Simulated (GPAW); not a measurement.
A computed O K-edge spectrum of one site in a crystal of Cr, Mg and O, with its zero at a photon energy of about 526.3 eV (LDA puts this hole about 4 eV below PBE, itself good to a few eV). Method: GPAW, LDA + U, full core hole (charged cell) in a small cell, dipole transitions, broadening that rises with energy.

Energy from the lowest empty level; intensity scaled to a mean of 1 over the first 20 eV:

```tsv
E (eV)	intensity
-2.00	0.00
-1.25	0.00
-0.50	0.06
0.25	1.14
1.00	1.33
1.75	1.02
2.50	1.29
3.25	0.72
4.00	0.65
4.75	1.23
5.50	1.34
6.25	0.51
7.00	0.59
7.75	1.12
8.50	1.41
9.25	1.92
10.00	2.06
10.75	1.49
11.50	1.07
12.25	0.85
13.00	0.70
13.75	0.60
14.50	0.62
15.25	0.72
16.00	0.82
16.75	0.87
17.50	0.85
18.25	0.74
19.00	0.62
19.75	0.57
20.50	0.57
21.25	0.61
22.00	0.64
22.75	0.66
23.50	0.67
24.25	0.65
25.00	0.64
25.75	0.63
26.50	0.64
27.25	0.67
28.00	0.71
28.75	0.76
29.50	0.81
30.25	0.87
```

Which coordination does this site have?

A K edge sees empty p states; the first features are O p mixed into the empty d states of the Cr neighbours, and the broad ones above probably into the cations' higher empty bands. It is atom 7 of MgCr2O4 (Fd-3m), with 1 Mg at 1.97 Å and 3 Cr at 1.99 Å (distorted tetrahedral, site symmetry 3m). Its main maxima below 24 eV lie at 0.6 eV (1.62), 2.6 eV (1.30), 5.2 eV (1.50), 9.7 eV (2.12) and 16.9 eV (0.88). A near-edge spectrum doesn't fix the structure by itself; it is matched against candidates. The hole lies in one spin channel, while the script sums the empty states of both and takes the lower zero; where the two channels are split, this blurs and shifts the curve. The spins start antiferromagnetically in a simple order, which needn't be the measured one; gap and edge can depend on it. The holes are only 5.9 Å apart, so the shape is probably not converged with cell size; no larger cell was run here. The mesh is coarse (0.33 Å⁻¹ between points), so small maxima may be mesh ripples. Lifetime broadening is put in by hand, and intensities beyond about 20 eV depend on it and on the partial waves; weight that the partial waves miss at high energy is lost. The structure is a published determination, not relaxed.

Measured cost of the runs behind these results (GPAW, LDA+U, spin-polarised, MgCr2O4, 14 atoms, k-mesh 3×3×3, cutoff 500 eV), all on 4 MPI ranks of Intel Xeon Platinum 8488C (Sapphire Rapids), shared host:

| run | spectrum's k-mesh | empty bands | core hole | wall time |
| --- | --- | --- | --- | --- |
| SCF | – | – | – | 50 s |
| core-level spectrum | 4×4×4 | 109 | FCH | 2.5 min |

[Banner, clock and machine lines of the logs are left out without a mark of their own.]

[Logs are printed without paths, hosts, clocks, repeated set-up lines and the standing remarks that a program may print on its own settings, such as how far it seeks lower states.]

[Hosts, paths, dates, database ids (printed as entryN), source tags and the programs' standing remarks are cut or masked in the printed files.]

[Lists of maxima count a maximum above −3 eV only where it reaches 4 % of the highest in the window and stands out from its surroundings by 2 % of it (1.5 % where it reaches 55 %); shoulders and weaker maxima are passed over, and of the rest the first, up to two pre-edge ones and the few strongest are named.]
